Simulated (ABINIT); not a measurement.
Planning a run of ABINIT 10.8.3 on TlBr (Pm-3m). The input:

```
acell 3*1.0 Angstrom
rprim 
  3.980000000000 0.000000000000 0.000000000000
  0.000000000000 3.980000000000 0.000000000000
  0.000000000000 0.000000000000 3.980000000000
ntypat 2
znucl 81 35
natom 2
typat 1 2
xred 
  0.000000000000 0.000000000000 0.000000000000
  0.500000000000 0.500000000000 0.500000000000
pp_dirpath "pseudos"
pseudos "Tl.upf, Br.upf"
ecut 34
ngkpt 4 4 4
nshiftk 1
shiftk 0 0 0
kptopt 1
chksymbreak 0
istwfk *1
occopt 1
irdwfk 1
optdriver 3
nband 353
ecuteps 8.4
inclvkb 2
awtr 1
symchi 1
indata_prefix "in"
outdata_prefix "out"
tmpdata_prefix "tmp"
```

```sh
OMP_NUM_THREADS=1 mpirun -n 8 abinit run.abi > log
```

**Question.** How long will it take on 8 MPI ranks of Intel Xeon Platinum 8488C (Sapphire Rapids), shared host, and how much memory?

It took 2.8 min; on shared hardware allow 84 s to 5.6 min. Peak host memory was 3.4 GiB.

[Paths, hosts, dates, memory and timing lines, banners, echoed tables and standing remarks are left out of the program output.]

[Logs are printed without paths, hosts, clocks, repeated set-up lines and the standing remarks that a program may print on its own settings, such as how far it seeks lower states.]

[Runs of the session that timed out or met a known fault of the program may be left out.]

[Hosts, paths, dates, database ids (printed as entryN), source tags and the programs' standing remarks are cut or masked in the printed files.]

[G0W0 gaps are taken among the corrected bands and points alone; a level outside them can change the order at an edge.]

[Where the unnamed code stands beside ABINIT at settings called matched, ABINIT's density can come from a denser mesh and the files from another edition; pairs whose starting gaps differed by over 0.03 eV were left out, so agreement reads better than it is.]
